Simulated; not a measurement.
# CoS2 monolayer: trends of the computed U

Aim: see how the computed U of Co in CoS2 monolayer follows the conditions that the steps change.

Main program and level: unnamed code; functionals named at each step; plane waves, collinear spin, no spin–orbit coupling.

## (1) The structure

The cell holds 3 atoms: 1 Co and 2 S. Cell: a = 3.210 Å, b = 3.210 Å, c = 17.539 Å, α = 90.0°, β = 90.0°, γ = 120.0°. It derives from CoS2. one layer cut from the bulk crystal, unrelaxed, 15 A of vacuum. Vacuum lies along c.

Coordinates:

```cif
data_structure
_symmetry_space_group_name_H-M 'P 1'
_symmetry_Int_Tables_number 1
_cell_length_a 3.2097
_cell_length_b 3.2097
_cell_length_c 17.5387
_cell_angle_alpha 90.000
_cell_angle_beta 90.000
_cell_angle_gamma 120.000
_cell_volume 156.48
loop_
_atom_site_label
_atom_site_type_symbol
_atom_site_fract_x
_atom_site_fract_y
_atom_site_fract_z
_atom_site_occupancy
Co1 Co 0.00000 0.00000 0.50000 1
S2 S 0.33333 0.66667 0.57237 1
S3 S 0.66667 0.33333 0.42762 1
```

The cell comes from a database of computed structures, and need not be the one that the compound takes in experiment.

## (2) Choosing the state

The response depends on the magnetic state, so a state is chosen first, with a typed U.

2 starts were run under PBEsol with U = 3.43 eV on Co d; the lowest per atom is taken, and its run is shown. Energies are taken at zero occupation width. All starts end non-magnetic.

input.yaml reads:

```yaml
crystal:
  lattice:
    - [3.209725853, 0.0, 0.0]
    - [-1.604862926, 2.779704128, 0.0]
    - [0.0, 0.0, 17.538735]
  atoms:
    - { symbol: Co, position: [0.0, 0.0, 0.5], spin: 3.0 }
    - { symbol: S, position: [0.333333333, 0.666666667, 0.572375] }
    - { symbol: S, position: [0.666666667, 0.333333333, 0.427625] }
magnetization:
  spin_polarized: true
kpoints:
  mp_grid: { grid: [9, 9, 1] }
hamiltonian:
  xc: pbesol
  hubbard: { sites: [{ species: Co, l: d, u_eff: 3.43 }] }
scf:
  occupations: { method: fermi_dirac, width: 0.05 }
output:
  eigenvalues: true
```

The run is started by

```sh
$ dft run input.yaml --threads 2 --pin off --max-ram 5120MiB --backend cpu --events-out ev --progress --plain --runs-dir out
```

Numbers of over 12 decimals in the logs are rounded to 6 here.

The program printed:

```text
Co: projections on atomic orbitals take those of the free atom [Ne] 3s2 3p6 3d7 4s2, of charge +0.00 (hamiltonian.pseudopotentials.projection_atoms); the dataset's partial waves leave at most 1.4e-6 of an orbital's norm unspanned inside its sphere
S: projections on atomic orbitals take those of the free atom [Ne] 3s2 3p4, of charge +0.00 (hamiltonian.pseudopotentials.projection_atoms); the dataset's partial waves leave at most 1.6e-7 of an orbital's norm unspanned inside its sphere
Engine: dft, aarch64-unknown-linux-gnu
Pseudopotentials: kind: paw
Pseudopotential: Co, paw, valence charge 17, recommended cutoff 420 eV (normal), Co.paw
Pseudopotential: S, paw, valence charge 6, recommended cutoff 420 eV (normal), S.paw
Functional definition: PBEsol
  exchange = pbesol_x
  correlation = pbesol_c
Crystal: 3 atoms, lattice volume = 156.482 Å³
Basis set: ecut = 420 eV, 3119 PW (Γ)
Bands: 20, of which v1, the nominal top of the filled ones, is band 15 counted from 1 (14 counted from 0)
Symmetry: 12 space group operations
Space group: P-3m1 (ITA 164), of the structure as read, at distance tolerance 5.4e-5 Å
Magnetic group: BNS 164.85 (UNI 1315), of the structure as read, at distance tolerance 5.4e-5 Å
k-points: 12 of 81
Non-local potential: Co, projectors of the file, l = 0: 3, l = 1: 2, l = 2: 3, l = 3: 1
Non-local potential: S, projectors of the file, l = 0: 2, l = 1: 2, l = 2: 2
PAW form: soft (Blöchl's): semilocal exchange-correlation on the pseudo side does not see the compensation charge
[...]
Magnetization: -0.0000 μB (14.5000 up, 14.5000 down)
Absolute magnetization: 0.0000 μB (∫|ρ↑−ρ↓|, with the PAW one-centre terms)
Spin contamination: 0.0000 ħ² per cell (⟨S²⟩ above its minimum at these occupations)
Per-site moments (μB) at R_I (Å): [(4.4659921903366405e-6, 0.926556), (-4.221798928800838e-6, 0.926556), (-4.2217989288558305e-6, 0.926556)]
Free energy (F): -6861.331161 eV
Harris-Foulkes:  -6861.331161 eV  (|F-HF|=2.07e-10)
Internal energy: -6861.313997 eV  (E = F + TS)
E sigma→0 (E₀):  -6861.322579 eV
Entropy (-TS):   -0.017163 eV (-5.721 meV/atom)
Fermi energy:    -1.795200 eV
--- Per-component energies (eV) ---
  E_band       = -673.146610
  E_kinetic    = 666.619975
  E_local      = -20488.380145  (includes V_loc(G=0)·N_el)
  E_nonlocal   = 515.592086
  E_hartree    = 9759.159348
  E_xc         = -348.822782
  E_vxc        = -377.734142  (∫ρ·V_xc dr)
  E_hubbard    = 2.233744  (on-site DFT+U / exact-exchange correction)
  E_vhub       = -8.959134  (the Hubbard potential's part of the band-sum identity)
  E_paw        = -2651.790934  (= ΣΔE_a)
  E_vpaw       = -498.605172  (= ΣTr[D̂ρ^β])
  E_aug_tail   = 0.000078  (compensation charges beyond the density's cutoff)
  E_ewald      = 5683.762314
  E_core_change = 0.312318  (= ΣΔE_core)
  E_smearing   = -0.017163  (= −TS)
  E_closure    = -0.000000  (closes the sum)
  Σ components = -6861.331161   (vs F -6861.331161, Δ=0.00e0)
--- Band table (eV; the first three rows and the last of 24) ---
  k-point 0 ↑: bands = [... 11 lower, -2.7290, -2.4945, -0.8905, -0.8905, 1.4483, 1.4483, 4.0227, 4.3370, ... 1 higher]
  k-point 1 ↑: bands = [... 11 lower, -2.8787, -2.2135, -1.3617, -0.9875, 0.7939, 1.3072, 4.2729, 4.5585, ... 1 higher]
  k-point 2 ↑: bands = [... 11 lower, -3.1932, -2.0515, -1.9637, -1.3762, 0.1388, 1.1314, 4.9147, 5.1361, ... 1 higher]
  k-point 11 ↓: bands = [... 11 lower, -4.0753, -3.3850, -2.4266, -2.4266, 0.2830, 0.2830, 5.7176, 7.2437, ... 1 higher]
Occupation matrices written to <dir>
[key lines of the parts left out:]
SCF converged after 29 iterations
```

Wall time 22 s (2 threads of Arm Neoverse V2, shared host); peak memory 0.55 GiB.

Reading the cycles: dr2 is the Hartree energy of the density residual (eV), the measure of convergence; HF is the Harris–Foulkes estimate of the energy, which meets the free energy F at convergence.

| start | atoms | final state | energy (meV an atom) |
| --- | --- | --- | --- |
| parallel + | 3 | non-magnetic | 0.0 |
| compensated q=(0,1/2,0) +− | 6 | non-magnetic | 0.8 |

No atom keeps a moment above 0.05 μB.

Spin density of the compensated q=(0,1/2,0) +− start:

## (3) PBE, q-mesh 2×2×1, strain in the plane to area × 1.04

A change of volume alters both the overlap and the screening, so U need not stay put.

The cell differs from that of the last finished run.

input.yaml reads:

```yaml
crystal:
  lattice:
    - [3.2732909515, 0.0, 0.0]
    - [-1.6366454753, 2.8347531181, 0.0]
    - [0.0, 0.0, 17.538735]
  atoms:
    - { symbol: Co, position: [0.0, 0.0, 0.5] }
    - { symbol: S, position: [0.333333333, 0.666666667, 0.572375] }
    - { symbol: S, position: [0.666666667, 0.333333333, 0.427625] }
kpoints:
  mp_grid: { grid: [6, 6, 1] }
hamiltonian:
  xc: pbe
  hubbard:
    sites: [{ species: Co, l: d, u_eff: linear-response }]
    lr: { qmesh: [2, 2, 1] }
scf:
  occupations: { method: fermi_dirac, width: 0.05 }
output:
  eigenvalues: true
magnetization:
  spin_polarized: false
```

The program printed:

```text
[...]
davidson cushion auto → off  (block headroom 4 ≥ Hubbard manifold empty extent 2; pin scf.eigensolver.cushion to override)
LR-U cycle 1: input U_eff = [0.000] eV
Crystal: 3 atoms, lattice volume = 162.741 Å³
Basis set: ecut = 420 eV, 3251 PW (Γ)
Bands: 19, of which v1, the nominal top of the filled ones, is band 15 counted from 1 (14 counted from 0)
Symmetry: 12 space group operations
[...]
k-points: 7 of 36
[...]
SCF iter   3: F=—  HF=-6931.036849 eV  |F-HF|=—  |Δ(HF+E_count)|=   1.58e-1  Δρ=9.56e-3  dr2=8.63e-2  ethr=1.97e-4  ⟨swp⟩=5.6  Hψ=696  notcnv=0  defer=6
eigensolver tolerance schedule calibrated: the retry pair's looser diagonalisation under-reported the residual by θ = 0.34 (0.17/decade); ethr = c·dr2/N_el runs at the constant in force after the calibration composes with the one it found (an armed cap, an earlier calibration), c = 3.5e-2
SCF iter   4: F=—  HF=-6931.040392 eV  |F-HF|=—  |Δ(HF+E_count)|=   3.54e-3  Δρ=1.33e-2  dr2=1.97e-1  ethr=1.03e-4  ⟨swp⟩=4.7  Hψ=476  notcnv=0  defer=2
[...]
SCF iter  13: F=-6931.021802 eV  HF=-6931.021802 eV  |F-HF|=7.28e-12  |Δ(HF+E_count)|=  3.64e-12  Δρ=2.87e-8  dr2=1.02e-12  ethr=1.00e-12  ⟨swp⟩=2.0  Hψ=238  notcnv=0
SCF 1 converged in 13 iterations: F = -6931.021802 eV  dr2 = 1.02e-12
[...]
LR-U reference ψ shed before the perturbed-orbit SCFs — 0.01 GiB of wavefunction and exchange-operator storage released
NSCF: frozen V_eff on 7 k-points
[...]
DFPT response loops at q = (0, -0.5, 0) (fractional): preconditioner auto → none (partly filled bands, converged f_vac=0.658); β = 0.50; Broyden in place of MSR1
[...]
LR-U cycle 1: largest |computed − input| of the U and V asked for = 7.0651 eV
LR-U result after 1 cycle(s), on the 2×2×1 q mesh at shift [0, 0, 0]:
  orbit [0]: n₀ = 7.7389, χ₀ = -1.4346 eV⁻¹, χ = -0.1281 eV⁻¹, U = 7.065 eV (written back: yes)
  q = [0.0000, 0.0000, 0.0000], weight 0.2500: sites [0] shifted on 7 pairs of k-points with 19 bands, 6 passes, the loops' stops and last bands leave some 5.0e-5 eV⁻¹ in χ
[...]
SCF 2 converged in 14 iterations: F = -6926.493842 eV  dr2 = 8.38e-8
[...]
SCF converged after 14 iterations
Free energy (F): -6926.493842 eV
[...]
Internal energy: -6926.474150 eV  (E = F + TS)
E sigma→0 (E₀):  -6926.483996 eV
Entropy (-TS):   -0.019692 eV (-6.564 meV/atom)
Fermi energy:    -2.057486 eV
[...]
--- Band table (eV; the first three rows and the last of 7) ---
  k-point 0: bands = [... 11 lower, -3.7244, -2.4597, -1.0551, -1.0551, 1.3995, 1.3995, 3.7792, 4.1130]
  k-point 1: bands = [... 11 lower, -3.8957, -2.2050, -2.0021, -1.4081, 0.4791, 1.2311, 4.3071, 4.5575]
  k-point 2: bands = [... 11 lower, -4.2148, -3.2777, -2.5461, -2.3475, 0.6340, 1.1361, 4.7339, 5.7722]
  k-point 6: bands = [... 11 lower, -4.0958, -4.0958, -3.3158, -3.3158, 0.4895, 0.4895, 5.6926, 7.1921]
Occupation matrices written to <dir>
```

The job ended after 7.6 s (2 threads; peak memory 0.42 GiB; 14 s of CPU time).

Site by site:

| site | electrons | χ₀ (1/eV) | χ (1/eV) | U (eV) |
| --- | --- | --- | --- | --- |
| Co1 | 7.739 | -1.435 | -0.1281 | 7.07 |

For Co1 the on-site elements alone give 1/χ₀ − 1/χ = 7.11 eV, the inverses of the full matrices 6.97 eV, and the program reports 7.07 eV, after an interpolation towards a dense mesh that it makes on unshifted meshes and on single cells of several shells. The state, moments and gap printed next belong to the closing SCF at this U.

Read from the output:

```
magnetization : 0 μB
final state   : non-magnetic
```

U on Co is 7.07 eV.

Spin is switched off in this run, so a non-magnetic state is imposed, not found.

## (4) PBE, q-mesh 2×2×1, from U = 6 eV

The response is now measured on a state that already has a U. Where the value that comes out equals the one put in, U is self-consistent.

input.yaml, the sections that differ from step 3:

```yaml
crystal:
  lattice:
    - [3.209725853, 0.0, 0.0]
    - [-1.604862926, 2.779704128, 0.0]
    - [0.0, 0.0, 17.538735]
  atoms:
    - { symbol: Co, position: [0.0, 0.0, 0.5] }
    - { symbol: S, position: [0.333333333, 0.666666667, 0.572375] }
    - { symbol: S, position: [0.666666667, 0.333333333, 0.427625] }
hamiltonian:
  xc: pbe
  hubbard:
    sites: [{ species: Co, l: d, u_eff: linear-response, starting_u: 6.0 }]
    lr: { qmesh: [2, 2, 1] }
# kpoints, scf, output, magnetization: as in step 3
```

The program printed:

```text
[...]
LR-U cycle 1: input U_eff = [6.000] eV
Crystal: 3 atoms, lattice volume = 156.482 Å³
Basis set: ecut = 420 eV, 3119 PW (Γ)
Bands: 19, of which v1, the nominal top of the filled ones, is band 15 counted from 1 (14 counted from 0)
Symmetry: 12 space group operations
[...]
k-points: 7 of 36
[...]
SCF iter  18: F=-6927.099426 eV  HF=-6927.099426 eV  |F-HF|=3.64e-12  |Δ(HF+E_count)|=  2.64e-11  Δρ=5.12e-8  dr2=5.05e-12  ethr=1.00e-12  ⟨swp⟩=2.0  Hψ=235  notcnv=0
SCF 1 converged in 18 iterations: F = -6927.099426 eV  dr2 = 5.05e-12
[...]
LR-U cycle 1: largest |computed − input| of the U and V asked for = 1.2309 eV
LR-U result after 1 cycle(s), on the 2×2×1 q mesh at shift [0, 0, 0]:
[...]
SCF 2 converged in 15 iterations: F = -6926.387273 eV  dr2 = 8.15e-9
[...]
SCF converged after 15 iterations
Free energy (F): -6926.387273 eV
[...]
Internal energy: -6926.365330 eV  (E = F + TS)
E sigma→0 (E₀):  -6926.376301 eV
Entropy (-TS):   -0.021942 eV (-7.314 meV/atom)
Fermi energy:    -1.901986 eV
[...]
--- Band table (eV; the first three rows and the last of 7) ---
  k-point 0: bands = [... 11 lower, -3.6302, -2.4031, -0.7555, -0.7555, 1.7214, 1.7214, 3.9589, 4.2765]
  k-point 1: bands = [... 11 lower, -3.7919, -2.0244, -1.8633, -1.1258, 0.7166, 1.5235, 4.4972, 4.7473]
  k-point 2: bands = [... 11 lower, -4.1063, -3.1475, -2.4677, -2.1197, 0.8847, 1.4093, 4.9745, 6.0273]
  k-point 6: bands = [... 11 lower, -4.0528, -4.0528, -3.1665, -3.1665, 0.6884, 0.6884, 5.8851, 7.3947]
Occupation matrices written to <dir>
```

Elapsed: 7 s, on 2 threads; peak memory 0.41 GiB; 13 s of CPU time.

The response of each shell:

| site | electrons | χ₀ (1/eV) | χ (1/eV) | U (eV) |
| --- | --- | --- | --- | --- |
| Co1 | 7.821 | -0.4706 | -0.1069 | 7.23 |

For Co1 the on-site elements alone give 1/χ₀ − 1/χ = 7.23 eV, the inverses of the full matrices 7.23 eV, and the program reports 7.23 eV. The state, moments and gap printed next belong to the closing SCF at this U.

This step gave:

```
magnetization : 0 μB
final state   : non-magnetic
```

U on Co is 7.23 eV. No earlier run differs from this one in a single respect, so no shift is read off.

Spin is switched off in this run, so a non-magnetic state is imposed, not found.

## (5) PBE, q-mesh 2×2×1, from U = 4.5 eV

The response is now measured on a state that already has a U. Where the value that comes out equals the one put in, U is self-consistent.

input.yaml, as its differences from that of step 4:

```diff
@@ -14,3 +14,3 @@
   hubbard:
-    sites: [{ species: Co, l: d, u_eff: linear-response, starting_u: 6.0 }]
+    sites: [{ species: Co, l: d, u_eff: linear-response, starting_u: 4.5 }]
     lr: { qmesh: [2, 2, 1] }
```

The program printed:

```text
[...]
LR-U cycle 1: input U_eff = [4.500] eV
Crystal: 3 atoms, lattice volume = 156.482 Å³
Basis set: ecut = 420 eV, 3119 PW (Γ)
Bands: 19, of which v1, the nominal top of the filled ones, is band 15 counted from 1 (14 counted from 0)
Symmetry: 12 space group operations
[...]
k-points: 7 of 36
[...]
--- Band table (eV; the first three rows and the last of 7) ---
  k-point 0: bands = [... 11 lower, -3.6370, -2.4026, -0.7545, -0.7545, 1.7231, 1.7231, 3.9588, 4.2765]
  k-point 1: bands = [... 11 lower, -3.7973, -2.0249, -1.8635, -1.1256, 0.7187, 1.5255, 4.4971, 4.7473]
  k-point 2: bands = [... 11 lower, -4.1117, -3.1518, -2.4673, -2.1199, 0.8869, 1.4113, 4.9750, 6.0275]
  k-point 6: bands = [... 11 lower, -4.0547, -4.0547, -3.1703, -3.1703, 0.6907, 0.6907, 5.8855, 7.3952]
Occupation matrices written to <dir>
[key lines of the parts left out:]
SCF converged after 15 iterations
Free energy (F): -6926.369550 eV
Fermi energy:    -1.902343 eV
```

Run time: 7 s. Hardware: 2 threads; peak memory 0.41 GiB; 13 s of CPU time.

The response of each shell:

| site | electrons | χ₀ (1/eV) | χ (1/eV) | U (eV) |
| --- | --- | --- | --- | --- |
| Co1 | 7.821 | -0.5591 | -0.1104 | 7.26 |

For Co1 the on-site elements alone give 1/χ₀ − 1/χ = 7.27 eV, the inverses of the full matrices 7.26 eV, and the program reports 7.26 eV. The state, moments and gap printed next belong to the closing SCF at this U.

This step gave:

```
magnetization : 0 μB
final state   : non-magnetic
```

U on Co is 7.26 eV here against 7.23 eV (+0.4 %) in the run that differs in the starting U alone (PBE, q-mesh 2×2×1, from U = 6 eV), at 1.00 times its CPU time.

Spin is switched off in this run, so a non-magnetic state is imposed, not found.

## (6) PBE, q-mesh 2×2×1

A mesh of wavevectors stands for a supercell in which the shifted site is farther from its images.

input.yaml, the sections that differ from step 5:

```yaml
magnetization:
  spin_polarized: true
hamiltonian:
  xc: pbe
  hubbard:
    sites: [{ species: Co, l: d, u_eff: linear-response }]
    lr: { qmesh: [2, 2, 1] }
# crystal, kpoints, scf, output: as in step 5
```

The program printed:

```text
[...]
band count auto-derived: 20 (N_el = 29.0; filled up to band 15; 19 by the electrons, moments and atoms)
[...]
LR-U cycle 1: input U_eff = [0.000] eV
Crystal: 3 atoms, lattice volume = 156.482 Å³
Basis set: ecut = 420 eV, 3119 PW (Γ)
Bands: 20, of which v1, the nominal top of the filled ones, is band 15 counted from 1 (14 counted from 0)
[...]
k-point 1 ↑: bands = [... 11 lower, -4.5913, -2.1679, -1.7508, -1.0711, -0.7089, 0.5330, 4.5429, 4.8012, ... 1 higher]
  k-point 2 ↑: bands = [... 11 lower, -4.7156, -4.2890, -2.8444, -2.1985, -0.6544, 0.3179, 4.8556, 5.8793, ... 1 higher]
  k-point 6 ↓: bands = [... 11 lower, -3.6353, -3.5909, -3.5909, 0.9836, 0.9836, 1.5296, 5.9096, 7.2759, ... 1 higher]
Occupation matrices written to <dir>
[key lines of the parts left out:]
SCF converged after 2 iterations
Magnetization: 1.0915 μB (15.0458 up, 13.9542 down)
Free energy (F): -6926.670537 eV
Fermi energy:    -0.986428 eV
```

Elapsed: 36 s, on 2 threads; peak memory 0.53 GiB.

Bare and screened response, and U:

| site | electrons | χ₀ (1/eV) | χ (1/eV) | U (eV) |
| --- | --- | --- | --- | --- |
| Co1 | 7.757 | -1.307 | -0.1264 | 7.10 |

For Co1 the on-site elements alone give 1/χ₀ − 1/χ = 7.15 eV, the inverses of the full matrices 7.00 eV, and the program reports 7.10 eV, after an interpolation towards a dense mesh that it makes on unshifted meshes and on single cells of several shells. The state, moments and gap printed next belong to the closing SCF at this U.

This step gave:

```
magnetization  : 1.092 μB
final state    : ferromagnetic
largest moment : 1.774 μB
```

U on Co is 7.10 eV. No earlier run differs from this one in a single respect, so no shift is read off.

The run warns that the state on which the response was measured is in doubt.

## (7) LDA, q-mesh 2×2×1

U mends what the functional lacks, so it depends on the functional.

input.yaml, as its differences from that of step 6:

```diff
@@ -9,4 +9,2 @@
     - { symbol: S, position: [0.666666667, 0.333333333, 0.427625] }
-magnetization:
-  spin_polarized: true
 kpoints:
@@ -14,3 +12,3 @@
 hamiltonian:
-  xc: pbe
+  xc: lda
   hubbard:
@@ -22 +20,3 @@
   eigenvalues: true
+magnetization:
+  spin_polarized: false
```

The program printed:

```text
[...]
LR-U cycle 1: input U_eff = [0.000] eV
Crystal: 3 atoms, lattice volume = 156.482 Å³
Basis set: ecut = 420 eV, 3119 PW (Γ)
Bands: 19, of which v1, the nominal top of the filled ones, is band 15 counted from 1 (14 counted from 0)
Symmetry: 12 space group operations
[...]
k-points: 7 of 36
[...]
--- Band table (eV; the first three rows and the last of 7) ---
  k-point 0: bands = [... 11 lower, -3.7259, -2.6426, -0.9641, -0.9641, 1.4418, 1.4418, 3.8850, 4.2211]
  k-point 1: bands = [... 11 lower, -3.9075, -2.2333, -2.0572, -1.3210, 0.3795, 1.2305, 4.4263, 4.6802]
  k-point 2: bands = [... 11 lower, -4.2317, -3.2876, -2.6851, -2.3126, 0.5434, 1.1116, 4.6480, 5.8255]
  k-point 6: bands = [... 11 lower, -4.2798, -4.2798, -3.2884, -3.2884, 0.3443, 0.3443, 5.5536, 7.0721]
Occupation matrices written to <dir>
[key lines of the parts left out:]
SCF converged after 13 iterations
Free energy (F): -6798.066128 eV
Fermi energy:    -2.096654 eV
```

The job ended after 7.3 s (2 threads; peak memory 0.41 GiB; 14 s of CPU time).

Site by site:

| site | electrons | χ₀ (1/eV) | χ (1/eV) | U (eV) |
| --- | --- | --- | --- | --- |
| Co1 | 7.787 | -1.347 | -0.1262 | 7.14 |

For Co1 the on-site elements alone give 1/χ₀ − 1/χ = 7.18 eV, the inverses of the full matrices 7.04 eV, and the program reports 7.14 eV, after an interpolation towards a dense mesh that it makes on unshifted meshes and on single cells of several shells. The state, moments and gap printed next belong to the closing SCF at this U.

This step gave:

```yaml
magnetization: 0 μB
final_state: non-magnetic
```

U on Co is 7.14 eV. No earlier run differs from this one in a single respect, so no shift is read off.

Spin is switched off in this run, so a non-magnetic state is imposed, not found.

[end of part 1 of 3]

[Logs and program files are shortened in this print: banners, set-up blocks, solver, clock and traceback lines can be left out without a mark of their own.]

[Logs are printed without paths, hosts, clocks, repeated set-up lines and the standing remarks that a program may print on its own settings, such as how far it seeks lower states.]

[Hosts, paths, dates, database ids (printed as entryN), source tags and the programs' standing remarks are cut or masked in the printed files.]

[Where a cell is said to come from a database of computed structures, the database is the Materials Project.]
